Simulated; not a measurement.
# The substitutional impurity Ba_Al in Al2O3 (R-3c) at charge +1

How does the lattice of Al2O3 (R-3c) respond to Ba_Al at charge +1, and which states lie at the filling edge? The model is a cell of 80 host atoms with 1 Al taken out and 1 Ba put in.

Calculated with an electronic-structure code; plane-wave PAW DFT, PBEsol; relaxation and single points of a defect supercell at fixed charge in a uniform background.

## 1. Starting point

The cell holds 80 atoms: 31 Al, 1 Ba and 48 O. Its edges and angles: a = 10.278 Å, b = 10.278 Å, c = 10.278 Å, α = 55.3°, β = 55.3°, γ = 55.3°. It derives from Al2O3 (space group R-3c). Nearest the centre at fractional (0.426, 0.426, 0.426): Ba2 at 0.00 Å, O49 at 1.86 Å, O20 at 1.86 Å, O26 at 1.86 Å, O47 at 1.97 Å, O25 at 1.97 Å, O18 at 1.97 Å, Al1 at 2.66 Å. The cell carries charge +1.

Known beforehand: the electronic dielectric constant, (3.29, 3.29, 3.26), and the static one, (9.66, 9.66, 11.75), from a response run on this crystal (DFPT, PBEsol) at that run's own cell.

The cell's shortest repeat is 9.5 Å.

## 2. Geometry, PBEsol

Random displacements of about 0.05 Å break the site symmetry at the start, so that the relaxation can reach a distorted minimum if there is one. Forces are taken at one point at (¼, ¼, ¼). The cell holds 1 electron fewer than the neutral one, with a uniform background that keeps it neutral on the whole.

qp1.relax/input.yaml

```yaml
crystal:
  lattice:
    - [4.77330533, 2.75586912, 8.67524507]
    - [-4.77330533, 2.75586912, 8.67524507]
    - [0.0, -5.51173823, 8.67524507]
  atoms:
    - { symbol: Al, position: [0.3239766, 0.3239766, 0.3239766] }
    - { symbol: Ba, position: [0.4260234, 0.4260234, 0.4260234] }
    - { symbol: Al, position: [0.0739766, 0.0739766, 0.0739766] }
    - { symbol: Al, position: [0.1760234, 0.1760234, 0.1760234] }
    - { symbol: O, position: [0.22208415, 0.02791585, 0.375] }
    - { symbol: O, position: [0.47208415, 0.125, 0.27791585] }
    - { symbol: O, position: [0.02791585, 0.375, 0.22208415] }
    - { symbol: O, position: [0.375, 0.22208415, 0.02791585] }
    - { symbol: O, position: [0.125, 0.27791585, 0.47208415] }
    - { symbol: O, position: [0.27791585, 0.47208415, 0.125] }
    - { symbol: Al, position: [0.3239766, 0.3239766, 0.8239766] }
    - { symbol: Al, position: [0.4260234, 0.4260234, 0.9260234] }
    - { symbol: Al, position: [0.0739766, 0.0739766, 0.5739766] }
    - { symbol: Al, position: [0.1760234, 0.1760234, 0.6760234] }
    - { symbol: O, position: [0.22208415, 0.02791585, 0.875] }
    - { symbol: O, position: [0.47208415, 0.125, 0.77791585] }
    - { symbol: O, position: [0.02791585, 0.375, 0.72208415] }
    - { symbol: O, position: [0.375, 0.22208415, 0.52791585] }
    - { symbol: O, position: [0.125, 0.27791585, 0.97208415] }
    - { symbol: O, position: [0.27791585, 0.47208415, 0.625] }
    - { symbol: Al, position: [0.3239766, 0.8239766, 0.3239766] }
    - { symbol: Al, position: [0.4260234, 0.9260234, 0.4260234] }
    - { symbol: Al, position: [0.0739766, 0.5739766, 0.0739766] }
    - { symbol: Al, position: [0.1760234, 0.6760234, 0.1760234] }
    - { symbol: O, position: [0.22208415, 0.52791585, 0.375] }
    - { symbol: O, position: [0.47208415, 0.625, 0.27791585] }
    - { symbol: O, position: [0.02791585, 0.875, 0.22208415] }
    - { symbol: O, position: [0.375, 0.72208415, 0.02791585] }
    - { symbol: O, position: [0.125, 0.77791585, 0.47208415] }
    - { symbol: O, position: [0.27791585, 0.97208415, 0.125] }
    - { symbol: Al, position: [0.3239766, 0.8239766, 0.8239766] }
    - { symbol: Al, position: [0.4260234, 0.9260234, 0.9260234] }
    - { symbol: Al, position: [0.0739766, 0.5739766, 0.5739766] }
    - { symbol: Al, position: [0.1760234, 0.6760234, 0.6760234] }
    - { symbol: O, position: [0.22208415, 0.52791585, 0.875] }
    - { symbol: O, position: [0.47208415, 0.625, 0.77791585] }
    - { symbol: O, position: [0.02791585, 0.875, 0.72208415] }
    - { symbol: O, position: [0.375, 0.72208415, 0.52791585] }
    - { symbol: O, position: [0.125, 0.77791585, 0.97208415] }
    - { symbol: O, position: [0.27791585, 0.97208415, 0.625] }
    - { symbol: Al, position: [0.8239766, 0.3239766, 0.3239766] }
    - { symbol: Al, position: [0.9260234, 0.4260234, 0.4260234] }
    - { symbol: Al, position: [0.5739766, 0.0739766, 0.0739766] }
    - { symbol: Al, position: [0.6760234, 0.1760234, 0.1760234] }
    - { symbol: O, position: [0.72208415, 0.02791585, 0.375] }
    - { symbol: O, position: [0.97208415, 0.125, 0.27791585] }
    - { symbol: O, position: [0.52791585, 0.375, 0.22208415] }
    - { symbol: O, position: [0.875, 0.22208415, 0.02791585] }
    - { symbol: O, position: [0.625, 0.27791585, 0.47208415] }
    - { symbol: O, position: [0.77791585, 0.47208415, 0.125] }
    - { symbol: Al, position: [0.8239766, 0.3239766, 0.8239766] }
    - { symbol: Al, position: [0.9260234, 0.4260234, 0.9260234] }
    - { symbol: Al, position: [0.5739766, 0.0739766, 0.5739766] }
    - { symbol: Al, position: [0.6760234, 0.1760234, 0.6760234] }
    - { symbol: O, position: [0.72208415, 0.02791585, 0.875] }
    - { symbol: O, position: [0.97208415, 0.125, 0.77791585] }
    - { symbol: O, position: [0.52791585, 0.375, 0.72208415] }
    - { symbol: O, position: [0.875, 0.22208415, 0.52791585] }
    - { symbol: O, position: [0.625, 0.27791585, 0.97208415] }
    - { symbol: O, position: [0.77791585, 0.47208415, 0.625] }
    - { symbol: Al, position: [0.8239766, 0.8239766, 0.3239766] }
    - { symbol: Al, position: [0.9260234, 0.9260234, 0.4260234] }
    - { symbol: Al, position: [0.5739766, 0.5739766, 0.0739766] }
    - { symbol: Al, position: [0.6760234, 0.6760234, 0.1760234] }
    - { symbol: O, position: [0.72208415, 0.52791585, 0.375] }
    - { symbol: O, position: [0.97208415, 0.625, 0.27791585] }
    - { symbol: O, position: [0.52791585, 0.875, 0.22208415] }
    - { symbol: O, position: [0.875, 0.72208415, 0.02791585] }
    - { symbol: O, position: [0.625, 0.77791585, 0.47208415] }
    - { symbol: O, position: [0.77791585, 0.97208415, 0.125] }
    - { symbol: Al, position: [0.8239766, 0.8239766, 0.8239766] }
    - { symbol: Al, position: [0.9260234, 0.9260234, 0.9260234] }
    - { symbol: Al, position: [0.5739766, 0.5739766, 0.5739766] }
    - { symbol: Al, position: [0.6760234, 0.6760234, 0.6760234] }
    - { symbol: O, position: [0.72208415, 0.52791585, 0.875] }
    - { symbol: O, position: [0.97208415, 0.625, 0.77791585] }
    - { symbol: O, position: [0.52791585, 0.875, 0.72208415] }
    - { symbol: O, position: [0.875, 0.72208415, 0.52791585] }
    - { symbol: O, position: [0.625, 0.77791585, 0.97208415] }
    - { symbol: O, position: [0.77791585, 0.97208415, 0.625] }
  host:
    repeats: [2, 2, 2]
    atoms:
      - { symbol: Al, position: [0.6479532, 0.6479532, 0.6479532] }
      - { symbol: Al, position: [0.8520468, 0.8520468, 0.8520468] }
      # ... 8 more atoms of the perfect host
total_charge: 1
basis:
  ecutwfc: 420
  xc_grid: 2
hamiltonian:
  xc: pbesol
  pseudopotentials: { kind: paw, paw: { folder: soft_1 }, xc_functional: pbe }
kpoints:
  mp_grid: { grid: [1, 1, 1], shift: [0.25, 0.25, 0.25] }
scf:
  occupations: { method: fixed }
  max_iter: 100
output:
  forces: true
  charged_corrections:
    epsilon: [3.29, 3.29, 3.26]
    static_epsilon: [9.66, 9.66, 11.75]
    defect_position: [0.426023, 0.426023, 0.426023]
relax:
  f_tol: 0.02
  max_steps: 80
  random_displacement: { amplitude: 0.05, seed: 5200 }
checkpoint:
  write: "../qp1.relax.run"
  compress: false
  write_wavefunctions: true
  write_every: 100000
```

Run with:

```
> dft run input.yaml --threads 4 --pin off --max-ram 7536MiB --backend cpu --events-out ev --progress --plain --runs-dir out
```

Numbers of over 12 decimals in the logs are rounded to 6 here.

Output:

```text
[... repeated set-up lines and file paths are left out, and long positions are rounded to six places ...]
Engine: dft, aarch64-unknown-linux-gnu
Pseudopotentials: kind: paw
Pseudopotential: Al, paw, valence charge 3, recommended cutoff 420 eV (normal), soft_1/Al.paw
Pseudopotential: Ba, paw, valence charge 10, recommended cutoff 420 eV (normal), soft_1/Ba.paw
Pseudopotential: O, paw, valence charge 6, recommended cutoff 420 eV (normal), soft_1/O.paw
Functional definition: PBEsol
  exchange = pbesol_x
  correlation = pbesol_c
Crystal: 80 atoms, lattice volume = 684.717 Å³
Basis set: ecut = 420 eV, 13355 PW (Γ), exchange–correlation on 144×144×144 points (8 copies of the dense FFT grid, shifted against one another)
Bands: 275, of which v1, the nominal top of the filled ones, is band 195 counted from 1 (194 counted from 0)
Symmetry: 1 space group operations
k-points: 1
Non-local potential: Al, projectors of the file, l = 0: 2, l = 1: 2, l = 2: 1
Non-local potential: Ba, projectors of the file, l = 0: 3, l = 1: 2, l = 2: 2, l = 3: 2
Non-local potential: O, projectors of the file, l = 0: 2, l = 1: 2, l = 2: 1
PAW form: soft (Blöchl's): semilocal exchange-correlation on the pseudo side does not see the compensation charge
PAW frozen core: Al, regenerated for the run's functional, and the local potential with it (the file was generated under x = pbe(κ = 0.804, μ = 0.219515), c = pbe(β = 0.066725))
PAW frozen core: Ba, regenerated for the run's functional, and the local potential with it (the file was generated under x = pbe(κ = 0.804, μ = 0.219515), c = pbe(β = 0.066725))
PAW frozen core: O, regenerated for the run's functional, and the local potential with it (the file was generated under x = pbe(κ = 0.804, μ = 0.219515), c = pbe(β = 0.066725))
PAW one-centre angular grid: Al, 110 points (default); XC on 64 Gauss nodes
PAW one-centre angular grid: Ba, 194 points (default); XC on 64 Gauss nodes
PAW one-centre angular grid: O, 110 points (default); XC on 64 Gauss nodes
Initial density: superposition of atomic densities (chi_scale 0.1, normalization cell, long waves kept (reshape's long-wave potential 0.24 eV rms))
Initial wavefunctions: pseudopotential atomic-orbital guess
Functional: x = pbesol(κ = 0.804, μ = 0.123457), c = pbesol(β = 0.046)
SCF iter   1: F=—  HF=-49194.758893 eV  |F-HF|=—  |Δ(HF+E_count)|=         —  Δρ=1.25e-1  dr2=1.46e2  ethr=3.10e-3  ⟨swp⟩=6.0  Hψ=854  notcnv=0  defer=78
preconditioner: auto → Resta (q_TF=auto, 2.484 Å⁻¹)  ε∞=3.4  [insulator: Δε(μ)=0.044 eV  Ē_g=17.975 eV  n_scr=174 (ndim 8)  ℏωp=28.0 eV  f_vac=0.000  ε∞_Penn≈3.4]
SCF iter   2: F=—  HF=-49159.562156 eV  |F-HF|=—  |Δ(HF+E_count)|=    3.52e1  Δρ=4.72e-2  dr2=1.07e1  ethr=3.10e-3  ⟨swp⟩=3.0  Hψ=493  notcnv=0  defer=78
SCF iter   3: F=—  HF=-49157.068526 eV  |F-HF|=—  |Δ(HF+E_count)|=    2.49e0  Δρ=3.01e-2  dr2=4.26e0  ethr=2.73e-3  ⟨swp⟩=3.0  Hψ=480  notcnv=0  defer=78
SCF iter   4: F=—  HF=-49157.659227 eV  |F-HF|=—  |Δ(HF+E_count)|=   5.91e-1  Δρ=3.17e-2  dr2=5.78e0  ethr=1.09e-3  ⟨swp⟩=3.0  Hψ=480  notcnv=0  defer=78
SCF iter   5: F=—  HF=-49156.852268 eV  |F-HF|=—  |Δ(HF+E_count)|=   8.07e-1  Δρ=2.29e-2  dr2=3.25e0  ethr=1.09e-3  ⟨swp⟩=2.0  Hψ=398  notcnv=0  defer=78
SCF iter   6: F=—  HF=-49156.623729 eV  |F-HF|=—  |Δ(HF+E_count)|=   2.29e-1  Δρ=1.77e-2  dr2=1.86e0  ethr=8.34e-4  ⟨swp⟩=2.0  Hψ=286  notcnv=0  defer=78
SCF iter   7: F=—  HF=-49156.632965 eV  |F-HF|=—  |Δ(HF+E_count)|=   9.24e-3  Δρ=2.04e-2  dr2=2.51e0  ethr=4.77e-4  ⟨swp⟩=2.0  Hψ=206  notcnv=0  defer=78
SCF iter   8: F=—  HF=-49156.519117 eV  |F-HF|=—  |Δ(HF+E_count)|=   1.14e-1  Δρ=7.82e-3  dr2=3.10e-1  ethr=4.77e-4  ⟨swp⟩=2.0  Hψ=203  notcnv=0  defer=78
SCF iter   9: F=—  HF=-49156.511866 eV  |F-HF|=—  |Δ(HF+E_count)|=   7.25e-3  Δρ=6.04e-3  dr2=1.94e-1  ethr=7.94e-5  ⟨swp⟩=2.0  Hψ=204  notcnv=0  defer=78
SCF iter  10: F=—  HF=-49156.508195 eV  |F-HF|=—  |Δ(HF+E_count)|=   3.67e-3  Δρ=5.90e-3  dr2=1.98e-1  ethr=4.97e-5  ⟨swp⟩=2.0  Hψ=203  notcnv=0  defer=78
SCF iter  11: F=—  HF=-49156.496769 eV  |F-HF|=—  |Δ(HF+E_count)|=   1.14e-2  Δρ=4.27e-3  dr2=9.95e-2  ethr=4.97e-5  ⟨swp⟩=2.0  Hψ=203  notcnv=0  defer=78
SCF iter  12: F=—  HF=-49156.491475 eV  |F-HF|=—  |Δ(HF+E_count)|=   5.29e-3  Δρ=3.55e-3  dr2=6.23e-2  ethr=2.55e-5  ⟨swp⟩=2.0  Hψ=203  notcnv=0  defer=78
SCF iter  13: F=—  HF=-49156.484180 eV  |F-HF|=—  |Δ(HF+E_count)|=   7.30e-3  Δρ=2.38e-3  dr2=2.51e-2  ethr=1.60e-5  ⟨swp⟩=2.0  Hψ=203  notcnv=0  defer=77
SCF iter  14: F=—  HF=-49156.482468 eV  |F-HF|=—  |Δ(HF+E_count)|=   1.71e-3  Δρ=4.55e-3  dr2=1.13e-1  ethr=6.44e-6  ⟨swp⟩=2.0  Hψ=398  notcnv=0  defer=78  recentre
SCF iter  15: F=—  HF=-49156.480169 eV  |F-HF|=—  |Δ(HF+E_count)|=   2.30e-3  Δρ=2.45e-3  dr2=3.57e-2  ethr=6.44e-6  ⟨swp⟩=2.0  Hψ=204  notcnv=0  defer=77
SCF iter  16: F=—  HF=-49156.480757 eV  |F-HF|=—  |Δ(HF+E_count)|=   5.88e-4  Δρ=5.45e-3  dr2=1.67e-1  ethr=6.44e-6  ⟨swp⟩=2.0  Hψ=479  notcnv=0  defer=77  recentre
SCF iter  17: F=—  HF=-49156.486301 eV  |F-HF|=—  |Δ(HF+E_count)|=   5.54e-3  Δρ=3.53e-3  dr2=6.96e-2  ethr=6.44e-6  ⟨swp⟩=3.0  Hψ=400  notcnv=0  defer=78
SCF iter  18: F=—  HF=-49156.478973 eV  |F-HF|=—  |Δ(HF+E_count)|=   7.33e-3  Δρ=9.08e-4  dr2=3.79e-3  ethr=6.44e-6  ⟨swp⟩=2.0  Hψ=398  notcnv=0  defer=78
[...]
relax step   2: F+E_penalty+E_count = -49164.90874656 eV  Δ(F+E_penalty+E_count) = -8.430e0 eV  max|allowed force component| = 5.112e0 eV/Å  Δτ_max = 0.1949 Å  (12 SCF iters, dr2 threshold 1.00e-4 eV, accepted)
relax step   3: F+E_penalty+E_count = -49168.21470201 eV  Δ(F+E_penalty+E_count) = -3.306e0 eV  max|allowed force component| = 2.044e0 eV/Å  Δτ_max = 0.1982 Å  (11 SCF iters, dr2 threshold 1.00e-4 eV, accepted)
relax step   4: F+E_penalty+E_count = -49169.21428533 eV  Δ(F+E_penalty+E_count) = -9.996e-1 eV  max|allowed force component| = 9.447e-1 eV/Å  Δτ_max = 0.1953 Å  (10 SCF iters, dr2 threshold 1.00e-4 eV, accepted)
relax step   5: F+E_penalty+E_count = -49169.02014752 eV  Δ(F+E_penalty+E_count) = +1.941e-1 eV  max|allowed force component| = 1.393e0 eV/Å  Δτ_max = 0.1784 Å  (18 SCF iters, dr2 threshold 1.00e-4 eV, rejected (line search))
relax step   6: F+E_penalty+E_count = -49169.48518575 eV  Δ(F+E_penalty+E_count) = -2.709e-1 eV  max|allowed force component| = 1.978e-1 eV/Å  Δτ_max = 0.0873 Å  (13 SCF iters, accepted)
relax step   7: F+E_penalty+E_count = -49169.37295082 eV  Δ(F+E_penalty+E_count) = +1.122e-1 eV  max|allowed force component| = 1.401e0 eV/Å  Δτ_max = 0.1000 Å  (9 SCF iters, dr2 threshold 2.44e-6 eV, rejected (line search))
relax step   8: F+E_penalty+E_count = -49169.50151722 eV  Δ(F+E_penalty+E_count) = -1.633e-2 eV  max|allowed force component| = 1.179e-1 eV/Å  Δτ_max = 0.0309 Å  (12 SCF iters, accepted)
relax step   9: F+E_penalty+E_count = -49169.49933026 eV  Δ(F+E_penalty+E_count) = +2.187e-3 eV  max|allowed force component| = 2.416e-1 eV/Å  Δτ_max = 0.0230 Å  (8 SCF iters, dr2 threshold 8.69e-7 eV, rejected (line search))
relax step  10: F+E_penalty+E_count = -49169.50549503 eV  Δ(F+E_penalty+E_count) = -3.978e-3 eV  max|allowed force component| = 3.781e-2 eV/Å  Δτ_max = 0.0097 Å  (10 SCF iters, accepted)
relax step  11: F+E_penalty+E_count = -49169.49816537 eV  Δ(F+E_penalty+E_count) = +7.330e-3 eV  max|allowed force component| = 3.555e-1 eV/Å  Δτ_max = 0.0250 Å  (13 SCF iters, rejected (line search))
[...]
relax step  12: F+E_penalty+E_count = -49169.50580481 eV  Δ(F+E_penalty+E_count) = -3.098e-4 eV  max|allowed force component| = 1.679e-2 eV/Å  Δτ_max = 0.0036 Å  (10 SCF iters, accepted)
NSCF: frozen V_eff on 1 k-points
the band table was solved once a step of the walk had ended and its energy, with any forces and stress, was formed, with the checks that follow a solve (1370 applications of the Hamiltonian). They found nothing against the state; [...]
SCF converged after 10 iterations
Free energy (F): -49169.505805 eV
Harris-Foulkes:  -49169.505805 eV  (|F-HF|=8.61e-9)
Internal energy: -49169.505805 eV  (E = F + TS)
E sigma→0 (E₀):  -49169.505805 eV
Fermi energy:    8.537009 eV
--- Per-component energies (eV) ---
  E_band       = 556.882373
  E_kinetic    = 9239.796181
  E_local      = -15668.796899  (includes V_loc(G=0)·N_el)
  E_nonlocal   = 2918.974706
  E_hartree    = 5922.271846
  E_xc         = -4837.154847
  E_vxc        = -5510.687894  (∫ρ·V_xc dr)
  E_paw        = -26834.487901  (= ΣΔE_a)
  E_vpaw       = -2266.985179  (= ΣTr[D̂ρ^β])
  E_aug_tail   = 0.037916  (compensation charges beyond the density's cutoff)
  E_ewald      = -19912.585375
  E_core_change = 2.438568  (= ΣΔE_core)
  E_smearing   = -0.000000  (= −TS)
  E_closure    = 0.000000  (closes the sum)
  E_deformation_potential = 19.220096  (in the stress; not in F)
  Σ components = -49169.505805   (vs F -49169.505805, Δ=0.00e0)
--- Forces (eV/Å), atoms counted from 1 ---
  atom   1  Al     0.00531024    -0.00348313     0.00464155
  atom   2  Ba     0.01275523    -0.01059158    -0.01349375
  [... 15 atoms left out ...]
  atom  18  O     -0.00100261     0.00035088    -0.00225567
  [... 1 atom left out ...]
  atom  20  O     -0.01499038     0.01678654    -0.01163602
  [... 4 atoms left out ...]
  atom  25  O     -0.00135141    -0.00385644     0.00648190
  atom  26  O      0.00695230    -0.00069841     0.00205089
  [... 20 atoms left out ...]
  atom  47  O     -0.00267343    -0.00348649     0.00617924
  [... 1 atom left out ...]
  atom  49  O      0.00202392     0.01102240    -0.00197995
  [... 3 atoms left out ...]
  atom  53  Al    -0.01118823     0.00640169    -0.00034132
  [... 9 atoms left out ...]
  atom  63  Al     0.00293457    -0.00734722    -0.00134344
  [... 17 atoms left out ...]
  max |Σ_I F_I| component: 4.73e-5 eV/Å
--- Charged-cell corrections in eV (Makov–Payne, q = +1.000 e, ε = [9.660, 9.660, 11.750]) ---
  F (periodic)     = -49169.505805  (uncorrected; the corrections below are reported, never added to it)
  E_corr1          = +0.228800  (monopole, q²α_M/2ε̄L, of the cell on which ε is isotropic)
  F Makov-Payne    = -49169.277005  (F + E_corr1; no measured alignment; for a localised charge, not one spread in a band: unchecked)
  no potential alignment in this run, which stands beside a crystal: run the host's input off dft write-host-input, and read the two finished runs by dft place-levels (neither reads a slab, a wire or a sheet, whose cell leaves a vacuum)
--- Band table (eV) ---
  k-point 0: bands = ["-16.0808", "-11.2515", "-11.0523", "-10.6617", [... 267 left out ...] "20.6704", "20.6937", "20.7188", "20.8130"]
--- Relaxed structure (12 steps of the walk, 8 accepted, 0 SCFs on fresh bases) ---
  F+E_penalty+E_count = -49169.50580481 eV   max|allowed force component| = 1.679e-2 eV/Å
  atoms:
    - { symbol: Al, position: [0.326212, 0.328427, 0.325476] }
    - { symbol: Ba, position: [0.445602, 0.463569, 0.431785] }
    [... 15 atoms left out ...]
    - { symbol: O, position: [0.379261, 0.210856, 0.528189] }
    [... 1 atom left out ...]
    - { symbol: O, position: [0.233891, 0.463302, 0.676367] }
    [... 4 atoms left out ...]
    - { symbol: O, position: [0.201755, 0.531029, 0.377668] }
    - { symbol: O, position: [0.473149, 0.684643, 0.216040] }
    [... 20 atoms left out ...]
    - { symbol: O, position: [0.529479, 0.381030, 0.200208] }
    [... 1 atom left out ...]
    - { symbol: O, position: [0.665562, 0.231801, 0.481268] }
    [... 3 atoms left out ...]
    - { symbol: Al, position: [0.576665, 0.065308, 0.575137] }
    [... 9 atoms left out ...]
    - { symbol: Al, position: [0.576516, 0.576090, 0.055274] }
    [... 17 atoms left out ...]
```

Wall time 2 min (4 threads of Arm Neoverse V2, shared host); peak memory 1.4 GiB.

The steps of the relaxation:

| step | energy less that of the first step (eV) | largest force component (eV/Å) |
| --- | --- | --- |
| 1 | 0.0000 | 9.1256 |
| 2 | -8.4296 | 5.1115 |
| 3 | -11.7356 | 2.0436 |
| 4 | -12.7351 | 0.9447 |
| 5 | -12.5410 | 1.3926 |
| 6 | -13.0060 | 0.1978 |
| 7 | -12.8938 | 1.4012 |
| 8 | -13.0224 | 0.1179 |
| 9 | -13.0202 | 0.2416 |
| 10 | -13.0263 | 0.0378 |
| 11 | -13.0190 | 0.3555 |
| 12 | -13.0267 | 0.0168 |

Relaxation steps 5, 7, 9, 11 were tried and not accepted.

The atoms that moved most (Å, from the sites as typed, ahead of the random displacement, the mean shift of all atoms taken out):

| atom | dx | dy | dz | length |
| --- | --- | --- | --- | --- |
| O26 | -0.278 | 0.507 | -0.004 | 0.578 |
| Ba2 | -0.084 | 0.124 | 0.552 | 0.572 |
| O20 | -0.166 | -0.430 | -0.006 | 0.461 |
| O49 | 0.416 | -0.067 | 0.038 | 0.423 |
| O47 | -0.019 | 0.140 | -0.117 | 0.184 |
| O25 | -0.110 | -0.063 | -0.120 | 0.174 |
| Al21 | -0.141 | 0.043 | 0.074 | 0.165 |
| Al63 | 0.004 | 0.115 | -0.115 | 0.163 |

The largest force component ends at 0.0168 eV/Å, within the tolerance of 0.02 eV/Å. The energy fell by 13.03 eV, counted from the randomly displaced start.

Neighbours of Ba2 at the end:

| atom | distance (Å) |
| --- | --- |
| O26 | 2.109 |
| O20 | 2.198 |
| O49 | 2.202 |
| O25 | 2.498 |
| O47 | 2.502 |
| O18 | 2.552 |
| O38 | 2.816 |
| O65 | 2.825 |

(Continued in part 2 of 2.)

[Logs are printed without paths, hosts, clocks, repeated set-up lines and the standing remarks that a program may print on its own settings, such as how far it seeks lower states.]

[Hosts, paths, dates, database ids (printed as entryN), source tags and the programs' standing remarks are cut or masked in the printed files.]

[A defect's name tells the site on which it was built; relaxed atoms can leave that site.]

[For some hosts the program warned that the k-mesh of the response run may be too coarse for force constants and the static dielectric constant; such warnings are not shown here.]
